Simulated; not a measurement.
# Ca_Ge (site 2) in CaGe2O5 (C2/c), charge 0

How does the lattice of CaGe2O5 (C2/c) respond to Ca_Ge (site 2) at charge 0, and which states lie at the filling edge? The model is a cell of 64 host atoms with 1 Ge taken out and 1 Ca put in.

Method: plane-wave PAW DFT, PBEsol; relaxation and single points of a defect supercell.

Report form: the programs' logs are mostly left out.

**1. Starting point**

The cell holds 64 atoms: 9 Ca, 15 Ge and 40 O. Cell: a = 11.179 Å, b = 7.403 Å, c = 10.975 Å, α = 72.0°, β = 61.0°, γ = 69.0°. It derives from CaGe2O5 (space group C2/c). Nearest the centre at fractional (0.783, 0.467, 0.533): Ca12 at 0.00 Å, O39 at 1.76 Å, O36 at 1.76 Å, O48 at 1.76 Å, O44 at 1.76 Å, Ca8 at 3.13 Å, O63 at 3.25 Å, O59 at 3.25 Å.

Screening for the image-charge correction: ε∞ = principal values (3.73, 3.96, 3.98), ε0 = principal values (11.68, 12.05, 13.18), computed on the host (DFPT, PBEsol).

The cell's shortest repeat is 7.4 Å.

**2. Geometry, PBEsol**

Random displacements of about 0.03 Å break the site symmetry at the start, so that the relaxation can reach a distorted minimum if there is one. Forces are taken at one point at (¼, ¼, ¼).

q0.relax/input.yaml reads:

```yaml
crystal:
  lattice:
    - [-2.72254084, 8.79742595, 6.33810309]
    - [3.8389234, 0.0, 6.33011158]
    - [6.56146424, 8.79742595, -0.00799151]
  atoms:
    - { symbol: Ca, position: [0.03970575, 0.71029425, 0.28970575] }
    - { symbol: Ca, position: [0.03970575, 0.71029425, 0.78970575] }
    - { symbol: Ca, position: [0.53970575, 0.21029425, 0.28970575] }
    - { symbol: Ca, position: [0.53970575, 0.21029425, 0.78970575] }
    - { symbol: Ca, position: [0.46029425, 0.78970575, 0.21029425] }
    - { symbol: Ca, position: [0.46029425, 0.78970575, 0.71029425] }
    - { symbol: Ca, position: [0.96029425, 0.28970575, 0.21029425] }
    - { symbol: Ca, position: [0.96029425, 0.28970575, 0.71029425] }
[... 52 atom lines left out ...]
    - { symbol: O, position: [0.14746913, 0.78115101, 0.41126855] }
    - { symbol: O, position: [0.14746913, 0.78115101, 0.91126855] }
    - { symbol: O, position: [0.64746913, 0.28115101, 0.41126855] }
    - { symbol: O, position: [0.64746913, 0.28115101, 0.91126855] }
  supercell: [1, 1, 1]
  defects: [{ substitution: { at: 11, symbol: Ca } }]
basis:
  ecutwfc: 420
  xc_grid: 2
hamiltonian:
  xc: pbesol
kpoints:
  mp_grid: { grid: [1, 1, 1], shift: [0.25, 0.25, 0.25] }
scf:
  occupations: { method: fixed }
  max_iter: 100
output:
  forces: true
  charged_corrections:
    epsilon: [[3.75, 0.0, 0.06], [0.0, 3.98, 0.0], [0.06, 0.0, 3.94]]
    static_epsilon: [[13.06, 0.0, -0.34], [0.0, 11.68, 0.0], [-0.34, 0.0, 12.17]]
relax:
  f_tol: 0.03
  max_steps: 80
  random_displacement: { amplitude: 0.03, seed: 3868 }
checkpoint:
  write: "../q0.relax.run"
  compress: false
  write_wavefunctions: true
  write_every: 100000
```

Started as:

```sh
$ dft run input.yaml --threads 4 --pin off --max-ram 6594MiB --backend cpu --events-out ev --progress --plain --runs-dir out
```

Elapsed: 2.8 min, on 4 threads of Arm Neoverse V2, shared host; peak memory 1.6 GiB; 11 min of CPU time.

Relaxation path:

| step | energy less that of the first step (eV) | largest force component (eV/Å) |
| --- | --- | --- |
| 1 | 0.0000 | 5.6971 |
| 2 | -3.4710 | 2.6720 |
| 3 | -4.6943 | 0.9876 |
| 4 | -4.8560 | 0.7157 |
| 5 | -5.0417 | 0.4699 |
| 6 | -5.1586 | 0.7683 |
| 7 | -5.2132 | 2.2653 |
| 8 | -5.4690 | 1.3765 |
| 9 | -5.6626 | 0.6110 |
| 10 | -5.5500 | 0.5847 |
| 11 | -5.7131 | 0.3544 |
| 12 | -5.6926 | 0.2249 |
| 13 | -5.7228 | 0.0643 |
| 14 | -5.7181 | 0.0752 |
| 15 | -5.7240 | 0.0203 |

Relaxation steps 10, 12, 14 were tried and not accepted.

The atoms that moved most (Å, from the sites as typed, ahead of the random displacement, the mean shift of all atoms taken out):

| atom | dx | dy | dz | length |
| --- | --- | --- | --- | --- |
| O48 | -0.099 | 0.426 | 0.753 | 0.871 |
| O52 | -0.317 | -0.154 | -0.272 | 0.445 |
| Ca12 | 0.239 | 0.173 | 0.175 | 0.343 |
| O44 | -0.044 | 0.213 | -0.199 | 0.295 |
| Ge24 | 0.276 | 0.048 | -0.041 | 0.283 |
| O36 | 0.136 | -0.145 | -0.111 | 0.227 |
| O42 | 0.016 | -0.113 | -0.132 | 0.175 |
| O56 | -0.145 | -0.049 | -0.052 | 0.161 |

The largest force component ends at 0.0203 eV/Å, within the tolerance of 0.03 eV/Å. The energy fell by 5.72 eV, counted from the randomly displaced start.

Neighbours of Ca12 at the end:

| atom | distance (Å) |
| --- | --- |
| O36 | 2.057 |
| O39 | 2.083 |
| O44 | 2.170 |
| O48 | 2.230 |
| O56 | 3.009 |
| Ca8 | 3.054 |
| O59 | 3.113 |
| Ge24 | 3.327 |
| Ge23 | 3.339 |

Among the atoms that came to bonding distance: O48–O52 1.48 Å (from 2.60).

**3. Levels and charges at this geometry**

Defect states can disperse in a cell of this size, so the energy is taken again at a 2×2×2 shifted mesh, on the relaxed structure. This run also reports how far each state near the gap is spread.

The sampling is now a 2×2×2 shifted mesh.

q0.point/input.yaml reads:

```yaml
crystal:
  checkpoint: "../q0.relax.run"
  host: checkpoint
basis:
  ecutwfc: 420
  xc_grid: 2
hamiltonian:
  xc: pbesol
kpoints:
  mp_grid: { grid: [2, 2, 2], shift: [0.5, 0.5, 0.5] }
scf:
  occupations: { method: fermi_dirac, width: 0.01 }
  max_iter: 100
output:
  forces: true
  eigenvalues: true
  charged_corrections:
    epsilon: [[3.75, 0.0, 0.06], [0.0, 3.98, 0.0], [0.06, 0.0, 3.94]]
    static_epsilon: [[13.06, 0.0, -0.34], [0.0, 11.68, 0.0], [-0.34, 0.0, 12.17]]
    defect_position: [0.782545, 0.467455, 0.532545]
  eigenstates: { localisation: true }
  populations: true
  band_densities: [{ bands: [v1, v1] }, { bands: [c1, c1] }]
  write_density: true
  write_potential: true
  volumetric_format: npy
checkpoint:
  read: "../q0.relax.run"
  write: "../q0.point.run"
  compress: false
  write_wavefunctions: false
  write_every: 100000
```

It took 78 s on 4 threads; peak memory 4.3 GiB.

Under PBEsol at a 2×2×2 shifted mesh the largest force component on this structure is 0.03 eV/Å.

States next to the filling edge at the first k-point, on the run's own zero (eigenstates.tsv). The participation number counts the atoms that a state is spread over, of 64; bands count from 0.

| spin | band | energy (eV) | occupation | participation | largest share on | share |
| --- | --- | --- | --- | --- | --- | --- |
| both | 264 | 7.570 | 2.00 | 12.3 | O49 | 0.23 |
| both | 265 | 7.650 | 2.00 | 9.7 | O44 | 0.22 |
| both | 266 | 7.666 | 2.00 | 9.7 | O44 | 0.22 |
| both | 267 | 7.720 | 2.00 | 7.7 | O44 | 0.30 |
| both | 268 | 7.901 | 2.00 | 5.1 | O51 | 0.31 |
| both | 269 | 7.942 | 2.00 | 5.5 | O50 | 0.34 |
| both | 270 | 11.040 | 0.00 | 48.3 | Ge24 | 0.06 |
| both | 271 | 11.575 | 0.00 | 4.0 | O48 | 0.37 |
| both | 272 | 12.343 | 0.00 | 21.1 | Ge24 | 0.16 |
| both | 273 | 12.486 | 0.00 | 40.9 | Ge18 | 0.06 |
| both | 274 | 12.853 | 0.00 | 35.5 | Ge23 | 0.09 |

Under PBEsol at the first k-point of a 2×2×2 shifted mesh, the highest filled state is spread over 5 of 64 atoms, and the lowest empty one, 3.10 eV above it, is spread over 48 of 64 atoms.

Valence electrons by atom (Löwdin), nearest atoms first, with the excess over far atoms of the same element, which can also hold differences between inequivalent host sites (the log counts sites from 0):

| atom | distance from the centre (Å) | electrons | excess |
| --- | --- | --- | --- |
| Ca12 | 0.34 | 8.254 | 0.004 |
| O39 | 1.91 | 7.045 | 0.226 |
| O36 | 1.99 | 7.061 | 0.242 |
| O44 | 2.05 | 7.007 | 0.187 |
| O48 | 2.52 | 6.584 | -0.235 |
| O59 | 3.17 | 6.822 | 0.002 |
| Ca8 | 3.21 | 8.262 | 0.012 |
| Ge23 | 3.21 | 12.592 | 0.012 |

Smooth density of the highest filled band in the ac plane at fractional y = 0.467, through the centre, with atoms of Ge and Ca and O within 0.45 Å of it.

Values in Å⁻³, 13 rows by 16 columns, each cell a mean:
```
0.00 0.01 0.00 0.00 0.00 0.00 0.01 0.00 0.00 0.00 0.00 0.00 0.00 0.00 0.00 0.00
0.00 0.00 0.01 0.01 0.00 0.00 0.00 0.00 0.00 0.00 0.00 0.00 0.00 0.00 0.00 0.00
0.00 0.00 0.00 0.00 0.00 0.00 0.00 0.00 0.00 0.00 0.00 0.00 0.00 0.00 0.00 0.00
0.00 0.00 0.00 0.00 0.00 0.02 0.02 0.01 0.04 0.01 0.00 0.00 0.00 0.00 0.00 0.00
0.00 0.00 0.00 0.00 0.00 0.02 0.05 0.01 0.23 0.16 0.02 0.00 0.00 0.00 0.00 0.00
0.00 0.00 0.00 0.00 0.00 0.00 0.01 0.00 0.02 0.06 0.12 0.01 0.01 0.01 0.00 0.00
0.00 0.00 0.00 0.00 0.00 0.00 0.00 0.00 0.00 0.00 0.02 0.01 0.01 0.00 0.00 0.00
0.00 0.00 0.00 0.00 0.00 0.00 0.00 0.00 0.00 0.00 0.00 0.00 0.01 0.01 0.00 0.00
0.00 0.00 0.00 0.00 0.00 0.00 0.00 0.00 0.00 0.00 0.00 0.00 0.00 0.01 0.00 0.00
0.00 0.00 0.00 0.00 0.00 0.00 0.00 0.00 0.00 0.00 0.00 0.00 0.00 0.00 0.00 0.00
0.00 0.00 0.00 0.00 0.00 0.00 0.00 0.00 0.00 0.00 0.00 0.00 0.00 0.00 0.00 0.00
0.00 0.00 0.00 0.00 0.00 0.00 0.00 0.00 0.00 0.00 0.00 0.00 0.00 0.00 0.00 0.00
0.00 0.00 0.00 0.00 0.00 0.00 0.00 0.00 0.00 0.00 0.00 0.00 0.00 0.00 0.00 0.00
```
Columns run along a (11.2 Å), rows up along c (11.0 Å). Atoms in or near the plane, at fractional coordinates: Ge at (0.78, 0.03), Ca at (0.78, 0.55), Ge at (0.22, 0.97), Ge at (0.50, 0.00), Ge at (0.50, 0.50), O at (0.40, 0.40), O at (0.40, 0.90), O at (0.15, 0.15), O at (0.14, 0.65), O at (0.60, 0.10), O at (0.57, 0.61), O at (0.16, 0.40), O at (0.16, 0.90).

Smooth density of the lowest empty band in the ac plane at fractional y = 0.467, through the centre, with atoms of Ge and Ca and O within 0.45 Å of it.

Values in units of 1e-2 Å⁻³, 13 rows by 16 columns, each cell a mean:
```
 0.1  0.1  0.3  0.2  0.4  0.2  1.1  0.5  0.9  0.9  0.1  0.0  0.2  0.6  0.6  0.2
 0.1  0.1  0.8  0.4  0.3  0.3  0.6  0.3  0.4  0.4  0.1  0.0  0.0  0.2  0.5  0.2
 0.1  0.1  0.0  0.1  0.0  0.1  0.1  0.0  0.0  0.1  0.0  0.0  0.1  0.0  0.2  0.1
 0.0  0.0  0.1  0.0  0.0  0.0  0.0  0.0  0.0  0.0  0.1  0.1  0.1  0.2  0.1  0.0
 0.0  0.1  0.8  0.2  0.0  0.0  0.0  0.1  0.3  0.5  0.1  0.1  0.2  0.8  1.3  0.3
 0.2  0.1  0.2  0.1  0.0  0.0  0.1  0.2  0.1  0.7  0.3  1.2  1.8  1.0  2.2  1.6
 0.3  0.1  0.2  0.2  0.2  0.0  0.1  0.2  0.0  0.1  0.0  0.2  0.7  1.0  0.4  0.8
 0.1  0.1  0.4  0.3  0.2  0.2  0.6  0.2  0.3  0.2  0.0  0.0  0.0  0.1  0.1  0.1
 0.0  0.0  0.2  0.3  0.0  0.1  0.1  0.1  0.1  0.1  0.0  0.0  0.0  0.1  0.2  0.0
 0.0  0.0  0.0  0.0  0.0  0.0  0.0  0.0  0.0  0.1  0.1  0.0  0.0  0.0  0.0  0.0
 0.0  0.1  0.3  0.1  0.0  0.0  0.0  0.0  0.0  0.1  0.2  0.2  0.1  0.0  0.0  0.0
 0.1  0.0  0.7  0.4  0.0  0.0  0.1  0.3  0.2  1.2  0.7  0.4  0.3  0.1  0.0  0.0
 0.1  0.1  0.2  0.2  0.1  0.0  0.2  0.5  0.1  0.5  0.4  0.2 -0.3  0.4  0.2  0.1
```
Columns run along a (11.2 Å), rows up along c (11.0 Å). Atoms in or near the plane, at fractional coordinates: Ge at (0.78, 0.03), Ca at (0.78, 0.55), Ge at (0.22, 0.97), Ge at (0.50, 0.00), Ge at (0.50, 0.50), O at (0.40, 0.40), O at (0.40, 0.90), O at (0.15, 0.15), O at (0.14, 0.65), O at (0.60, 0.10), O at (0.57, 0.61), O at (0.16, 0.40), O at (0.16, 0.90).

Valence density in the ac plane at fractional y = 0.467, through the centre, with atoms of Ge and Ca and O within 0.45 Å of it. It is the smooth field of the valence electrons, not physical close to the nuclei.

Ten steps, logarithmic in the rise over the least value, from '0' (0 e/Å³) to '9' (28 e/Å³), each cell a mean:
```
0012235652233336752100124431000
0023443442356532321100012221000
0013554221246642111100001343100
0001343210013442000000001244310
0000112100000111000000000122210
0011100000000000000000000001100
0123320000000001110000000000000
0135652000111001343100000000000
0025664100011111455421233100000
0012454200011222356532455420000
0000233210001256433321356641000
0001134421111269842110135542000
0012235642233236752100002321000
0024443432356532321100001111000
0013554211246642111100001233100
0001343210024442000000000234310
0000122100001111000000000123320
0001100000000000000000000001110
0123321000000000010000000000110
0135653100111100133200000111000
0024664200012211245531111111100
0002454210011222246643354222100
0000133210001256423443489621100
0000135421111269842221279841000
```
Columns run along a (11.2 Å), rows up along c (11.0 Å). Atoms in or near the plane, at fractional coordinates: Ge at (0.78, 0.03), Ca at (0.78, 0.55), Ge at (0.22, 0.97), Ge at (0.50, 0.00), Ge at (0.50, 0.50), O at (0.40, 0.40), O at (0.40, 0.90), O at (0.15, 0.15), O at (0.14, 0.65), O at (0.60, 0.10), O at (0.57, 0.61), O at (0.16, 0.40), O at (0.16, 0.90).

**4. A twin run**

A result that moves with a numerical setting isn't converged in it, so settings are changed against the first run's last step.

q0.try0/input.yaml reads:

```yaml
crystal:
  lattice:
    - [-2.72254084, 8.79742595, 6.33810309]
    - [3.8389234, 0.0, 6.33011158]
    - [6.56146424, 8.79742595, -0.00799151]
  atoms:
    - { symbol: Ca, position: [0.03693061, 0.71200179, 0.28714024] }
    - { symbol: Ca, position: [0.0450962, 0.70045052, 0.79071092] }
[... 1 atom line left out ...]
    - { symbol: Ca, position: [0.54223336, 0.22419055, 0.77799301] }
[... 3 atom lines left out ...]
    - { symbol: Ca, position: [0.96646726, 0.27696589, 0.7129242] }
[... 3 atom lines left out ...]
    - { symbol: Ca, position: [0.78243499, 0.49519354, 0.55219889] }
[... 7 atom lines left out ...]
    - { symbol: Ge, position: [0.4991846, 0.50044267, 0.50123362] }
[... 2 atom lines left out ...]
    - { symbol: Ge, position: [0.75319883, 0.74224455, 0.2527103] }
[... 12 atom lines left out ...]
    - { symbol: O, position: [0.57480608, 0.5089968, 0.61107217] }
[... 2 atom lines left out ...]
    - { symbol: O, position: [0.86074347, 0.55211947, 0.33265087] }
[... 4 atom lines left out ...]
    - { symbol: O, position: [0.85903141, 0.18091031, 0.60633685] }
[... 3 atom lines left out ...]
    - { symbol: O, position: [0.90547366, 0.64201417, 0.58413152] }
[... 7 atom lines left out ...]
    - { symbol: O, position: [0.59550216, 0.64629302, 0.82773796] }
[... 2 atom lines left out ...]
    - { symbol: O, position: [0.6625792, 0.90251551, 0.40489348] }
[... 3 atom lines left out ...]
    - { symbol: O, position: [0.64595405, 0.27858822, 0.41104567] }
    - { symbol: O, position: [0.65008488, 0.28347801, 0.91184227] }
  host:
    repeats: [1, 1, 1]
    atoms:
      - { symbol: Ca, position: [0.03970575, 0.71029425, 0.28970575] }
      - { symbol: Ca, position: [0.03970575, 0.71029425, 0.78970575] }
      # ... 62 more atoms of the perfect host
basis:
  ecutwfc: 420
  xc_grid: 2
hamiltonian:
  xc: pbesol
kpoints:
  mp_grid: { grid: [1, 1, 1], shift: [0.0, 0.0, 0.0] }
scf:
  occupations: { method: fixed }
  algorithm: direct_min
  max_iter: 100
output:
  forces: true
  eigenvalues: true
  charged_corrections:
    epsilon: [[3.75, 0.0, 0.06], [0.0, 3.98, 0.0], [0.06, 0.0, 3.94]]
    static_epsilon: [[13.06, 0.0, -0.34], [0.0, 11.68, 0.0], [-0.34, 0.0, 12.17]]
    defect_position: [0.782545, 0.467455, 0.532545]
```

Wall time 39 s (4 threads); peak memory 1.2 GiB; 2.3 min of CPU time.

The change under test: kpoints.mp_grid.shift = [0.0, 0.0, 0.0] (was [0.25, 0.25, 0.25]) and scf.algorithm = "direct_min". Keys that steer the run, such as step limits, occupations and the start, can differ too, as the input shows.

The energy moves by 0.541 eV against the sound run on this structure.

From the caveats of place-levels on the PBEsol run of this state at a 2×2×2 shifted mesh, each cut to its opening words:

- charge 0: its alignment with the host at atomic sites is doubtful: the mean over the far sites moves by -0.1884 eV from their farther parts to their nearer, more than [...]
- charge 0: the far atoms show a dipole or second moment of the defect's charge, for which the correction takes or leaves out 0.39 eV: further moments aren't read, and the [...]

**5. What came out**

| Property | Result |
| --- | --- |
| charge | 0 |
| total moment | none, the run has no spin polarisation |
| energy gained in the first finished relaxation of this state as set up | 5.72 eV, from the randomly displaced start |
| largest displacement from the ideal sites | 0.87 Å |
| neighbours of Ca12 | O 2.06, O 2.08, O 2.17, O 2.23, O 3.01, Ca 3.05, O 3.11 Å |
| move of Ca12 off its site | 0.34 Å |
| highest filled state at the first k-point | spread over 5 of 64 atoms |
| lowest empty state at the first k-point | 3.10 eV above it, spread over 48 of 64 atoms |

In words: At charge 0 the cell relaxes by 5.72 eV from its start (a figure that depends in part on that start) in its first finished relaxation; after the last one (PBEsol) atoms stand up to 0.87 Å from the ideal sites; at the first k-point the highest filled state is spread over 5 of 64 atoms and the lowest empty one lies 3.10 eV above it. place-levels (PBEsol) holds charge 0 at 0 μB, and puts (0/−1) at 0.98 eV above the valence top, with a gap of 2.70 eV. The energy fell by 5.724 eV from the randomly displaced start; against the sites as typed, O48 ends farthest off, by 0.87 Å, once the mean shift is taken out. Limits: the images are only 7.4 Å apart; PBEsol makes the gap too small and tends to spread out bound carriers.

[Logs are printed without paths, hosts, clocks, repeated set-up lines and the standing remarks that a program may print on its own settings, such as how far it seeks lower states.]

[Hosts, paths, dates, database ids (printed as entryN), source tags and the programs' standing remarks are cut or masked in the printed files.]

[A defect's name tells the site on which it was built; relaxed atoms can leave that site.]

[For some hosts the program warned that the k-mesh of the response run may be too coarse for force constants and the static dielectric constant; such warnings are not shown here.]
